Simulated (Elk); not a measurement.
# Electronic dielectric constant and effective electron number of CaO from a coarse table of ε₂

A program that prints an absorption spectrum for CaO also prints a dielectric constant, and the two must agree through causality. I want to check this by hand with twelve numbers read from the spectrum. The same numbers should tell me how many electrons have responded by the end of the table, and so how much the transitions above it can still add. An optical coating or a lattice-dynamics model needs the whole dielectric constant, so that missing part has to be estimated too.

## Two sum rules from causality

The polarisation cannot precede the field, so $\varepsilon(\omega)-1$ is analytic in the upper half plane. Its real part follows from the absorption:

$$\varepsilon_1(\omega)-1=\frac{2}{\pi}\,P\!\int_0^\infty\frac{\omega'\varepsilon_2(\omega')}{\omega'^2-\omega^2}\,d\omega'$$

At $\omega=0$ the weight is $1/\omega'$, which favours low transitions. Far above all transitions the binding no longer matters and the electrons move as free ones, $\varepsilon_1\to1-\omega_p^2/\omega^2$. Comparing the $1/\omega^2$ terms gives the f-sum rule, written here with $E=\hbar\omega$:

$$\int_0^\infty E\,\varepsilon_2\,dE=\frac{\pi}{2}(\hbar\omega_p)^2$$

I count as responding electrons the two outer ones of Ca and the six of O. This is an approximation, because the rule is exact only for all electrons, cores included.

| quantity | symbol | value | unit | origin |
| --- | --- | --- | --- | --- |
| volume of the cell | $V$ | 27.87 | Å³ | from the cell |
| valence electrons in the cell: 1 Ca × 2 + 1 O × 6 | $N$ | 8 | – | counted from the periodic table |
| origin of the cell | $\text{cell}$ | measured (diffraction) | – | structure |
| k-point mesh of the calculation | $\mathbf{k}$ | 12×12×12 | – | setting of the run |
| Lorentzian broadening of the spectrum | $\eta$ | 0.1 | eV | setting of the run |
| width of the energy bins | $\Delta E$ | 1 | eV | chosen condition |
| upper end of the table | $E_{\max}$ | 14 | eV | chosen condition |
| wavelength | $\lambda$ | 633 | nm | chosen condition |

Constants: $\hbar^2/2m_0$ = 3.81 eV Å²; $e^2/4\pi\varepsilon_0$ = 14.4 eV Å; $hc$ = 1239.8 eV nm.

The cell is a measured one; starting structures of one or more of the runs came from the Crystallography Open Database.

The density of the counted electrons is

$$n=\frac{N}{V}=\frac{8}{27.87\ \text{Å}^3}=0.2870\ \text{Å}^{-3}$$

and their free-electron plasma energy is

$$\hbar\omega_p=\sqrt{8\pi n\,\frac{e^2}{4\pi\varepsilon_0}\,\frac{\hbar^2}{2m_0}}=\sqrt{7.213\times14.4\times3.81}\ \text{eV}=19.89\ \text{eV}$$

## Summing the table

I replace each integral by a sum over bins of width $\Delta E=1$ eV, with the mean $\varepsilon_2$ of the bin and the weight taken at its centre.

mean of ε₂ in each bin, with the two integrands at the bin's centre (computed: Elk 11.2.3, DFT, PBEsol, all-electron APW+lo, Dirac cores, scalar-relativistic bands, independent-particle optical response without local fields):

| E (eV) | mean ε₂ | ε₂/E (1/eV) | E·ε₂ (eV) |
| --- | --- | --- | --- |
| 2.5 | 0.0344 | 0.0138 | 0.0860 |
| 3.5 | 0.118 | 0.0337 | 0.413 |
| 4.5 | 1.36 | 0.302 | 6.12 |
| 5.5 | 2.68 | 0.487 | 14.7 |
| 6.5 | 3.20 | 0.492 | 20.8 |
| 7.5 | 3.36 | 0.448 | 25.2 |
| 8.5 | 4.06 | 0.478 | 34.5 |
| 9.5 | 3.27 | 0.344 | 31.1 |
| 10.5 | 4.09 | 0.390 | 42.9 |
| 11.5 | 2.01 | 0.175 | 23.1 |
| 12.5 | 0.941 | 0.0753 | 11.8 |
| 13.5 | 0.422 | 0.0313 | 5.70 |

Adding the third column gives $\sum\varepsilon_2/E=3.270\ \text{eV}^{-1}$, and adding the fourth gives $\sum E\varepsilon_2=216.5$ eV. The rounded entries of the fourth column add up to one unit less in the last place; I carry the sum of the unrounded ones.

$$\varepsilon_{\rm table}=1+\frac{2}{\pi}\times3.270\times1=3.082$$

$$N_{\rm eff}=N\,\frac{(2/\pi)\sum E\varepsilon_2\,\Delta E}{(\hbar\omega_p)^2}=\frac{5.093\times216.5\times1}{19.89^2}=2.79$$

So by 14 eV the absorption has used up the strength of 2.79 electrons per cell, about a third of the eight I counted. This number does not depend on my choice of $N$, since $(\hbar\omega_p)^2$ is itself proportional to $N$. The ratio of the two sums gives the energy at which a single oscillator would stand for the whole table:

$$\bar E=\sqrt{216.5/3.270}\ \text{eV}=8.14\ \text{eV}$$

## What can lie above 14 eV

The strength still missing is $(\pi/2)(\hbar\omega_p)^2(1-N_{\rm eff}/N)$. In $\varepsilon_1(0)$ each piece of it is divided by its own $E^2$, so it counts most if it all sits at $E_{\max}$:

$$\delta\varepsilon_{\max}=\frac{(\hbar\omega_p)^2(1-N_{\rm eff}/N)}{E_{\max}^2}=\frac{19.89^2\times0.6512}{14^2}=1.31$$

The true tail of the counted electrons lies between zero and this value. I take half, which is a guess: it places the missing strength at an effective energy $E_t=\sqrt2\,E_{\max}$, about 20 eV.

$$\varepsilon_\infty^{\rm est}=3.082+\frac{1.31}{2}=3.737$$

The bound is not strict for this crystal. The outermost p shell of the Ca core, with six electrons, also absorbs above the end of the table. The bound scales as $N-N_{\rm eff}$, so counting that shell would roughly double it.

## The index at 633 nm

The photon energy is $E_0=1239.8/633$ eV $=1.959$ eV, just below the first bin. I divide each entry of the fourth column by $E^2-E_0^2$ and add the quotients, which gives $3.595\ \text{eV}^{-1}$ (about two units less in the last place from the rounded entries). The tail lies so high that I keep its static value.

$$n(\lambda)=\sqrt{1+\frac{2}{\pi}\times3.595\times1+\frac{1.31}{2}}=1.986$$

## Against the full calculation

| quantity | by hand | reference | unit | hand value less reference |
| --- | --- | --- | --- | --- |
| dielectric constant, table plus half the bound, against the program's sum over transitions (independent particles, no local fields) | 3.737 | 3.681 (a) | – | +0.056 (+1.5 %) |
| dielectric constant, table plus half the bound, against the RPA with local fields | 3.737 | 3.467 (b) | – | +0.27 (+7.8 %) |
| dielectric constant from the table alone | 3.082 | 3.681 (a) | – | −0.599 (−16.3 %) |
| refractive index, against the root of the program's ε₁ at that photon energy | 1.986 | 1.968 (a) | – | +0.018 (+0.9 %) |

(a) Full calculation: Elk 11.2.3, DFT, PBEsol, all-electron APW+lo, Dirac cores, scalar-relativistic bands, independent-particle optical response without local fields.

(b) Full calculation: Elk 11.2.3, DFT, PBEsol, all-electron APW+lo, Dirac cores, scalar-relativistic bands, linear-response TDDFT, optical limit.

The first reference comes from the same run as my table, so it tests the quadrature and the tail, not the physics of CaO. The table alone falls short by 0.599. Coarse bins cannot explain that: in the edge bin at 4.5 eV the strength can be misplaced by at most half a bin, which is worth about 0.02 in $\varepsilon$. The deficit therefore comes almost wholly from above 14 eV, and it amounts to a little less than half of my bound. The agreement to 1.5 % shows that half was a lucky guess, not that the method is that accurate. The reference also stops at its last empty band, so a complete sum would lie somewhat higher.

Against the RPA the excess is 0.27. Of this, about 0.21 is the difference between the two full calculations, which I ascribe to the local fields that my table does not contain.

The index is too high by 0.018. The excess in the tail explains most of it, since $\delta n=\delta\varepsilon/2n$ gives about 0.014. The rest may come from the first bin, which holds a little broadening tail on only one side of the pole at $E_0$.

None of these references is a measurement. Semilocal transition energies lie too low, which by itself raises the polarisability, and my estimate inherits this from the table.

## What limits the estimate

The limiting input is $E_t$, the energy assigned to the strength I cannot see. The tail scales as $1/E_t^2$. If I assume only that it lies somewhere between about 17 and 28 eV, the tail runs from about 0.9 down to 0.3, and the dielectric constant is uncertain by roughly 0.3 either way. That range is itself a guess; the bound alone allows any tail from zero to 1.31. A longer table would help twice, by leaving less strength unseen and by dividing it by a larger $E_{\max}^2$.

Wall times in the study that this comes from, which may hold more runs than are used here (Elk, PBEsol, LAPW, CaO, 2 atoms), all on 4 threads of Arm Neoverse V1, shared host:

| run | k-mesh | local-field cutoff | runs | wall time |
| --- | --- | --- | --- | --- |
| SCF | 12×12×12 | – | 2 | 5.9 to 9.2 s each |
| independent-particle spectrum | 12×12×12 | – | 1 | 1.3 s |
| – | 12×12×12 | 2.2 1/bohr | 1 | 92 s |
| SCF | 6×6×6 | – | 1 | 3.1 s |

Each time is that of one step. Some steps read the files of earlier runs, which need not all be listed here.
